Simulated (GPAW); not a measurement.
# Angle-resolved view of the (100) face of fcc Ca (6-atom slab)

Wanted: the bands by layer, the work function or ionisation potential, and valence spectra of the (100) face of fcc Ca (6-atom slab).

Program: GPAW 26.7.0. Level of theory: DFT, PBEsol, PAW datasets of GPAW, plane waves, scalar-relativistic. Results are calculated unless marked as measured.

### 1. The structure

The cell holds 6 atoms: 6 Ca. Its edges and angles: a = 3.952 Å, b = 5.588 Å, c = 29.971 Å, α = 90.0°, β = 90.0°, γ = 135.0°. It derives from Ca. How the cell was made: stoichiometric; both faces alike. Regions: L1, 1 atom (1 Ca); L2, 1 atom (1 Ca); L3, 1 atom (1 Ca); rest, 3 atoms (3 Ca). Vacuum lies along c.

Structure file:

```cif
data_structure
_symmetry_space_group_name_H-M 'P 1'
_symmetry_Int_Tables_number 1
_cell_length_a 3.9516
_cell_length_b 5.5884
_cell_length_c 29.9710
_cell_angle_alpha 90.000
_cell_angle_beta 90.000
_cell_angle_gamma 135.000
_cell_volume 468.00
loop_
_atom_site_label
_atom_site_type_symbol
_atom_site_fract_x
_atom_site_fract_y
_atom_site_fract_z
_atom_site_occupancy
Ca1 Ca 0.00000 0.00000 0.73308 1
Ca2 Ca 0.00000 0.50000 0.63985 1
Ca3 Ca 0.00000 0.00000 0.54662 1
Ca4 Ca 0.00000 0.50000 0.45338 1
Ca5 Ca 0.00000 0.00000 0.36015 1
Ca6 Ca 0.00000 0.50000 0.26692 1
```

### 2. Relaxation

The cut or typed positions aren't at rest, and spectra shift with geometry, so the relaxation comes first. 2 atoms are held to stand for the bulk.

Contents of run.py:

```python
import json
import numpy as np
from ase import Atoms
from ase.parallel import paropen
from gpaw import GPAW, PW, FermiDirac, Mixer, MixerDif, setup_paths
from ase.constraints import FixAtoms
from ase.optimize import BFGS

setup_paths.insert(0, '.')
atoms = Atoms(['Ca', 'Ca', 'Ca', 'Ca', 'Ca', 'Ca'],
              cell=[[3.951596, 0.0, 0.0], [-3.951596, 3.951596, 0.0], [0.0, 0.0, 29.971]],
              scaled_positions=[[1.0, 1.0, 0.733075], [1.0, 0.5, 0.639845], [1.0, 1.0, 0.546615], [1.0, 0.5, 0.453385], [1.0, 1.0, 0.360155], [1.0, 0.5, 0.266925]],
              pbc=(True, True, True))
params = dict(mode=PW(420),
              xc='PBEsol',
              kpts={'size': (10, 10, 1), 'gamma': True},
              occupations=FermiDirac(0.05),
              nbands=-8,
              maxiter=200,
              txt='gs.txt',
              mixer=Mixer(0.05, 8, 80))
atoms.set_constraint(FixAtoms([2, 3]))
atoms.calc = calc = GPAW(**params)
opt = BFGS(atoms, trajectory='relax.traj', logfile='relax.log')
done = opt.run(fmax=0.03, steps=45)
atoms.get_potential_energy()
ef = calc.get_fermi_level()
nk, ns = len(calc.get_ibz_k_points()), calc.get_number_of_spins()
out = dict(free=atoms.get_potential_energy(force_consistent=True), ef=ef, nel=calc.get_number_of_electrons(), cell=atoms.cell[:], frac=atoms.get_scaled_positions(wrap=False),
           eig=[[calc.get_eigenvalues(k, s) for k in range(nk)] for s in range(ns)], forces=atoms.get_forces(apply_constraint=False), done=bool(done))
out['v'] = calc.get_electrostatic_potential().mean(axis=(0, 1))
with paropen('out.json', 'w') as f:
    json.dump(out, f, default=lambda a: a.tolist())
```

Run with:

```
> gpaw-setup -f PBEsol Ca > setup.log
> OMP_NUM_THREADS=1 mpirun -n 4 gpaw python run.py > run.log
```

The program printed:

```text
__  _  _
 | _ |_)|_||  |
 |__||  | ||/\| - 26.7.0

units:  Angstrom and eV
cores:  4
OpenMP: True

Versions:

Paths:

Git-hashes:

OMP_NUM_THREADS: 1

Environment variables:
  GPAW_CPUPY:          False
  GPAW_DEBUG:          False
  GPAW_MPI_BACKEND:    cgpaw
  GPAW_MPI_OPTIONS:    None
  GPAW_NO_C_EXTENSION: False
  GPAW_NO_GPU_MPI:     False
  GPAW_TRACE:          False
  GPAW_USE_GPUS:       False

Input parameters:
  mode=PW(ecut=420.0),
  kpts=MonkhorstPack(size=(10, 10, 1), gamma=True),
  maxiter=200,
  mixer=Pulay(name='pulay', nmaxold=8, beta=0.05, weight=80, sigma=0.015, g_ss=None),
  nbands=-8,
  occupations=Occupations(name='fermi-dirac', width=0.05, fixmagmom=False),
  xc=XC(name='PBEsol')

Diagonalizing LCAO Hamiltonian
Converting LCAO to pw mode

         Ca

            Ca

         Ca

            Ca

         Ca

            Ca

Atoms  # Å, Bohr magnetons
|   | symbol |        x |        y |         z |    initial magnetic moments |
|---|--------|----------|----------|-----------|-----------------------------|
| 0 |     Ca | 0.000000 | 3.951596 | 21.970991 | ( 0.0000,  0.0000,  0.0000) |
| 1 |     Ca | 1.975798 | 1.975798 | 19.176794 | ( 0.0000,  0.0000,  0.0000) |
| 2 |     Ca | 0.000000 | 3.951596 | 16.382598 | ( 0.0000,  0.0000,  0.0000) |
| 3 |     Ca | 1.975798 | 1.975798 | 13.588402 | ( 0.0000,  0.0000,  0.0000) |
| 4 |     Ca | 0.000000 | 3.951596 | 10.794206 | ( 0.0000,  0.0000,  0.0000) |
| 5 |     Ca | 1.975798 | 1.975798 |  8.000009 | ( 0.0000,  0.0000,  0.0000) |

Unit cell  # Å
| periodic |         x |        y |         z |   lengths |     angles |
|----------|-----------|----------|-----------|-----------|------------|
|      yes |  3.951596 | 0.000000 |  0.000000 |  3.951596 |  90.000000 |
|      yes | -3.951596 | 3.951596 |  0.000000 |  5.588401 |  90.000000 |
|      yes |  0.000000 | 0.000000 | 29.971000 | 29.971000 | 135.000000 |

Number of symmetries: 4
Symmetry operations  # r_c * U_cc + t_c -> r_c
|   | kind |            matrix            |
|---|------|------------------------------|
| 0 |  σ   |  1, 1, 0,  0,-1, 0,  0, 0, 1 |
| 1 |  E   |  1, 0, 0,  0, 1, 0,  0, 0, 1 |
| 2 |  C2  | -1, 0, 0,  0,-1, 0,  0, 0, 1 |
| 3 |  σ   | -1,-1, 0,  0, 1, 0,  0, 0, 1 |

BZ-sampling:
  Number of BZ points: 100
  Number of IBZ points: 31

  Monkhorst-Pack size: [10, 10, 1]
  Monkhorst-Pack shift: [0.05, 0.05, 0.0]

K-points  # in reciprocal-cell coordinates
|     |                                coordinates |     weight |
|-----|--------------------------------------------|------------|
|   0 | (  0.00000000,   0.00000000,   0.00000000) | 0.01000000 |
|   1 | (  0.10000000,  -0.20000000,   0.00000000) | 0.02000000 |
|   2 | (  0.10000000,  -0.10000000,   0.00000000) | 0.04000000 |
|   3 | (  0.10000000,   0.00000000,   0.00000000) | 0.02000000 |
|   4 | (  0.20000000,  -0.40000000,   0.00000000) | 0.02000000 |
|   5 | (  0.20000000,  -0.30000000,   0.00000000) | 0.04000000 |
|   6 | (  0.20000000,  -0.20000000,   0.00000000) | 0.04000000 |
|   7 | (  0.20000000,  -0.10000000,   0.00000000) | 0.04000000 |
|   8 | (  0.20000000,   0.00000000,   0.00000000) | 0.02000000 |
|   9 | (  0.30000000,  -0.40000000,   0.00000000) | 0.04000000 |
| ... |                                            |            |
|  30 | (  0.50000000,   0.50000000,   0.00000000) | 0.02000000 |

Plane wave coefficients: 9183
Cutoff: 420.0 eV

Spin-components: 1 (collinear spins)
Bands:           38
Projectors:      30
Spin-degeneracy: 2
Datatype:        complex128

  Storage: CPU
  Wave functions: 172_892_704 bytes (43_223_176 per core)
  Projectors: 90_996_160 bytes (22_749_040 per core)

Parallelization:
  kpt:    4
  domain: 1
  band:   1

Density:
  Valence electrons: 60.0
  Components: 1
  Grid points: [ 27  27 144]
  Charge: 0.0  # |e|

Potential:
  Grid points: [ 27  27 144]

species:
  Ca:
    name:    Calcium
    Z:       20.0
    valence: 10
    core:    10
    charge:  0.0  # [|e|]
    compensation charges:
      type: gauss
      rc: 0.37  # [Å]
      lmax: 2
    cutoffs:
      filter: 2.10  # [Å]
      core: 1.17  # [Å]
    projectors
    | kind |    occ | energy [eV] | rcut [Å] |
    |------|--------|-------------|----------|
    |   3s |  2.000 |     -46.952 |    1.175 |
    |   4s |  2.000 |      -3.764 |    1.175 |
    |   3p |  6.000 |     -27.950 |    1.154 |
    |    p |        |      -0.738 |    1.154 |
    |    d |        |       0.000 |    0.937 |

    Using partial waves for Ca as LCAO basis

Reference energy: -110925.315476  # eV

eigensolver:
  PPCG
  Converge bands: occupied
  niter=2

density mixing:
  Pulay-Mixer
  Linear mixing parameters: 0.05
  Old densities: 8
  Fourier metric: weight=80, sigma=0.015

occupation numbers:
  Fermi-Dirac:
    width: 0.0500  # eV

poisson solver:
  ecut: 3360.0  # eV

xc functional:
  name: PBEsol with 2 nearest neighbor stencil

Initialization done in: 4.893 s

convergence criteria:
- Maximum [total energy] change in last 3 cyles: 0.0005 eV / valence electron
- Maximum integral of absolute [dens]ity change: 0.0001 electrons / valence electron
- Maximum integral of absolute [eigenst]ate change: 4e-08 eV^2 / valence electron
maximum number of iterations: 200

SCF iterations
|iter     |     time |      energy | eigst |  dens |
|---------|----------|-------------|-------|-------|
|iter:   1|       0s |   -9.733657 | +0.58 |       |
|iter:   2|       9s |  -11.778095 | -0.49 | -1.49 |
|iter:   3|      17s |  -12.332081 | -1.19 | -1.51 |
|iter:   4|      25s |  -12.302302 | -1.59 | -1.47 |
|iter:   5|      33s |  -12.273851 | -2.02 | -1.54 |
|iter:   6|      41s |  -12.284254c| -2.48 | -1.58 |
|iter:   7|      50s |  -12.267664c| -2.69 | -1.59 |
|iter:   8|      58s |  -12.350233 | -2.48 | -1.68 |
|iter:   9|      66s |  -12.268894 | -3.08 | -1.59 |
|iter:  10|      75s |  -12.262106 | -3.29 | -1.78 |
|iter:  11|      83s |  -12.263518c| -3.99 | -1.98 |
|iter:  12|      92s |  -12.267302c| -3.76 | -2.02 |
|iter:  13|     100s |  -12.266558c| -4.10 | -2.24 |
|iter:  14|     108s |  -12.266433c| -4.88 | -2.46 |
|iter:  15|     117s |  -12.267162c| -4.60 | -2.53 |
|iter:  16|     125s |  -12.266994c| -5.30 | -2.86 |
|iter:  17|     133s |  -12.267064c| -5.48 | -3.14 |
|iter:  18|     141s |  -12.267063c| -6.32 | -3.43 |
|iter:  19|     149s |  -12.267057c| -6.74 | -3.54 |
|iter:  20|     157s |  -12.267052c| -6.65 | -3.63 |
|iter:  21|     166s |  -12.267060c| -7.19 | -3.76 |
|iter:  22|     174s |  -12.267063c| -7.76c| -3.80 |
|iter:  23|     182s |  -12.267071c| -7.40c| -3.85 |
[...]
|iter:  11|     943s |  -12.306199c| -7.56c| -4.15c|

Converged in 11 steps
SCF loop duration: 84.433 s (7.676 s/step)
Energy contributions relative to reference atoms: (reference = -110925.315476)

Energy contributions:
  Kinetic:          -3.411438
  Coulomb:          15.335139
  Zero:             -2.978258
  External:          0.000000
  Xc:              -21.213562
  Entropy:          -0.076162
  Spinorbit:         0.000000
  ----------------------------
  Free energy:     -12.344280
  Extrapolated:    -12.306199

dipole moment: (-39.303815, -39.303391, 0.003110)  # |e|*Ang

Fermi level: 0.577
Eigenvalues  # (at kpt = [0.000, 0.000, 0.000])
| band index |      eig [eV] | occ [0-2] |
|------------|---------------|-----------|
[...]
|        ... |               |           |
[...]
No gap
No difference between direct/indirect transitions

Forces  # eV/Ang
|        x |       y |        z |
|----------|---------|----------|
[...]
Force computation time: 0.509  # s

[...]
Ca

            Ca

Atoms  # Å, Bohr magnetons
|   | symbol |         x |        y |         z |    initial magnetic moments |
|---|--------|-----------|----------|-----------|-----------------------------|
[...]
| 4 |     Ca |  0.000000 | 3.951596 | 10.958336 | ( 0.0000,  0.0000,  0.0000) |
| 5 |     Ca |  1.975798 | 1.975798 |  8.387564 | ( 0.0000,  0.0000,  0.0000) |

Unit cell  # Å
| periodic |         x |        y |         z |   lengths |     angles |
|----------|-----------|----------|-----------|-----------|------------|
|      yes |  3.951596 | 0.000000 |  0.000000 |  3.951596 |  90.000000 |
|      yes | -3.951596 | 3.951596 |  0.000000 |  5.588401 |  90.000000 |
|      yes |  0.000000 | 0.000000 | 29.971000 | 29.971000 | 135.000000 |

Initialization done in: 1.145 s

convergence criteria:
- Maximum [total energy] change in last 3 cyles: 0.0005 eV / valence electron
- Maximum integral of absolute [dens]ity change: 0.0001 electrons / valence electron
- Maximum integral of absolute [eigenst]ate change: 4e-08 eV^2 / valence electron
maximum number of iterations: 200

SCF iterations
|iter     |     time |      energy | eigst |  dens |
|---------|----------|-------------|-------|-------|
|iter:   1|     952s |  -12.948896 | -0.78 |       |
|iter:   2|     960s |  -12.776900 | -1.83 | -1.28 |
|iter:   3|     967s |  -12.410982 | -2.56 | -1.41 |
|iter:   4|     975s |  -12.525968 | -3.07 | -1.71 |
|iter:   5|     983s |  -12.376617 | -2.69 | -1.55 |
|iter:   6|     991s |  -12.329960 | -3.31 | -1.83 |
|iter:   7|     999s |  -12.317811 | -3.42 | -2.13 |
[...]
|iter:  16|    1068s |  -12.314281c| -7.64c| -4.04c|

Converged in 16 steps
SCF loop duration: 122.877 s (7.680 s/step)
Energy contributions relative to reference atoms: (reference = -110925.315476)

Energy contributions:
  Kinetic:          -1.185033
  Coulomb:          13.951252
  Zero:             -2.999771
  External:          0.000000
  Xc:              -22.041869
  Entropy:          -0.077721
  Spinorbit:         0.000000
  ----------------------------
  Free energy:     -12.353142
  Extrapolated:    -12.314281

dipole moment: (-39.301481, -39.301491, -0.000133)  # |e|*Ang

Fermi level: 0.576
Eigenvalues  # (at kpt = [0.000, 0.000, 0.000])
| band index |      eig [eV] | occ [0-2] |
|------------|---------------|-----------|
[...]
|        ... |               |           |
[...]
No gap
No difference between direct/indirect transitions

Forces  # eV/Ang
|        x |        y |        z |
|----------|----------|----------|
[...]
| -0.00000 | -0.00000 |  0.00941 |  # Ca   4
|  0.00000 |  0.00000 | -0.03118 |  # Ca   5

Force computation time: 0.476  # s

         Ca

            Ca

         Ca

            Ca

         Ca

            Ca

Atoms  # Å, Bohr magnetons
|   | symbol |         x |        y |         z |    initial magnetic moments |
|---|--------|-----------|----------|-----------|-----------------------------|
| 0 |     Ca | -0.000000 | 3.951596 | 21.642260 | ( 0.0000,  0.0000,  0.0000) |
| 1 |     Ca |  1.975798 | 1.975798 | 19.040546 | ( 0.0000,  0.0000,  0.0000) |
| 2 |     Ca |  0.000000 | 3.951596 | 16.382598 | ( 0.0000,  0.0000,  0.0000) |
| 3 |     Ca |  1.975798 | 1.975798 | 13.588402 | ( 0.0000,  0.0000,  0.0000) |
| 4 |     Ca |  0.000000 | 3.951596 | 10.931471 | ( 0.0000,  0.0000,  0.0000) |
| 5 |     Ca |  1.975798 | 1.975798 |  8.328875 | ( 0.0000,  0.0000,  0.0000) |

Unit cell  # Å
| periodic |         x |        y |         z |   lengths |     angles |
|----------|-----------|----------|-----------|-----------|------------|
|      yes |  3.951596 | 0.000000 |  0.000000 |  3.951596 |  90.000000 |
|      yes | -3.951596 | 3.951596 |  0.000000 |  5.588401 |  90.000000 |
|      yes |  0.000000 | 0.000000 | 29.971000 | 29.971000 | 135.000000 |

Initialization done in: 1.121 s

convergence criteria:
- Maximum [total energy] change in last 3 cyles: 0.0005 eV / valence electron
- Maximum integral of absolute [dens]ity change: 0.0001 electrons / valence electron
- Maximum integral of absolute [eigenst]ate change: 4e-08 eV^2 / valence electron
maximum number of iterations: 200

SCF iterations
|iter     |     time |      energy | eigst |  dens |
|---------|----------|-------------|-------|-------|
|iter:   1|    1076s |  -12.389195 | -1.51 |       |
|iter:   2|    1084s |  -12.377269 | -3.16 | -1.88 |
|iter:   3|    1092s |  -12.347384 | -3.59 | -1.87 |
|iter:   4|    1099s |  -12.326925 | -4.22 | -2.02 |
|iter:   5|    1107s |  -12.320324c| -4.03 | -2.35 |
|iter:   6|    1115s |  -12.318154c| -4.31 | -2.68 |
|iter:   7|    1122s |  -12.315754c| -3.92 | -2.69 |
|iter:   8|    1130s |  -12.315646c| -4.42 | -2.88 |
|iter:   9|    1138s |  -12.315550c| -5.46 | -3.00 |
|iter:  10|    1145s |  -12.315599c| -5.58 | -3.15 |
|iter:  11|    1153s |  -12.315563c| -6.18 | -3.35 |
|iter:  12|    1161s |  -12.315602c| -6.23 | -3.42 |
|iter:  13|    1168s |  -12.315602c| -7.08 | -4.02c|
|iter:  14|    1176s |  -12.315601c| -7.67c| -4.11c|

Converged in 14 steps
SCF loop duration: 106.711 s (7.622 s/step)
Energy contributions relative to reference atoms: (reference = -110925.315476)

Energy contributions:
  Kinetic:          -1.788109
  Coulomb:          14.306422
  Zero:             -2.996097
  External:          0.000000
  Xc:              -21.799063
  Entropy:          -0.077507
  Spinorbit:         0.000000
  ----------------------------
  Free energy:     -12.354354
  Extrapolated:    -12.315601

dipole moment: (-39.301952, -39.302449, -0.003775)  # |e|*Ang

Fermi level: 0.576
Eigenvalues  # (at kpt = [0.000, 0.000, 0.000])
| band index |      eig [eV] | occ [0-2] |
|------------|---------------|-----------|
[...]
|        ... |               |           |
[...]
|         30 |         1.098 |     0.000 |
|         31 |         1.103 |     0.000 |
|         32 |         1.127 |     0.000 |
|         33 |         1.206 |     0.000 |
|         34 |         1.534 |     0.000 |
|         35 |         1.926 |     0.000 |
|         36 |         1.954 |     0.000 |
|         37 |         2.473 |     0.000 |

No gap
No difference between direct/indirect transitions

Forces  # eV/Ang
|        x |        y |        z |
|----------|----------|----------|
|  0.00000 | -0.00000 | -0.01227 |  # Ca   0
|  0.00000 |  0.00000 |  0.00052 |  # Ca   1
|  0.00000 |  0.00000 | -0.10900 |  # Ca   2
|  0.00000 |  0.00000 |  0.11069 |  # Ca   3
| -0.00000 |  0.00000 | -0.00260 |  # Ca   4
|  0.00000 |  0.00000 |  0.01245 |  # Ca   5

Force computation time: 0.490  # s

timing:  # [seconds]
  Total:  1189.163  # ━━━━━━━━━━━━━━━━━━━━━━━━━━━━━━━━━━━━━━━━━━━━━━━━━━━━━━━
  Init:      4.435  #
  SCF:    1165.333  # ━━━━━━━━━━━━━━━━━━━━━━━━━━━━━━━━━━━━━━━━━━━━━━━━━━━━━━
  Forces:    5.758  # ╸
  Move:     12.648  # ╸

Max RSS: 360.508  # MiB
```

Wall time 20 min (4 MPI ranks of Arm Neoverse V1, shared host).

Step by step:

```csv
step,energy less that of the first step (eV),largest force (eV/Å)
1,0.0000,0.1870
2,-0.0011,0.1752
3,-0.0141,0.1212
4,-0.0219,0.0999
5,-0.0221,0.0804
6,-0.0228,0.0770
7,-0.0290,0.0682
8,-0.0364,0.0931
9,-0.0391,0.0795
10,-0.0472,0.0312
11,-0.0485,0.0125
```

The atoms that moved most (Å):

```csv
atom,dx,dy,dz,length
Ca6,0.000,0.000,0.329,0.329
Ca1,0.000,0.000,-0.329,0.329
Ca5,0.000,0.000,0.137,0.137
Ca2,0.000,0.000,-0.136,0.136
```

Final coordinates:

```
Ca
1.0
     3.95160    0.00000    0.00000
    -3.95160    3.95160    0.00000
     0.00000    0.00000   29.97100
Ca
6
Cartesian
  0.0000 3.9516 21.6423
  1.9758 1.9758 19.0405
  0.0000 3.9516 16.3826
  1.9758 1.9758 13.5884
  0.0000 3.9516 10.9315
  1.9758 1.9758 8.3289
```

This step gave:

```
free energy               : -12.35 eV
Fermi energy              : 0.5758 eV
work function, upper face : 2.793 eV
work function, lower face : 2.793 eV
```

The relaxation ends 8.1 meV an atom lower, with a reported largest force of 0.012 eV/Å.

[end of part 1 of 2]

[Logs are printed without paths, hosts, clocks, repeated set-up lines and the standing remarks that a program may print on its own settings, such as how far it seeks lower states.]

[Hosts, paths, dates, database ids (printed as entryN), source tags and the programs' standing remarks are cut or masked in the printed files.]

[Maps of the electrostatic potential energy from the unnamed code leave out the sawtooth potential of an applied field or a dipole correction, so their vacuum need not be flat; work functions include it.]
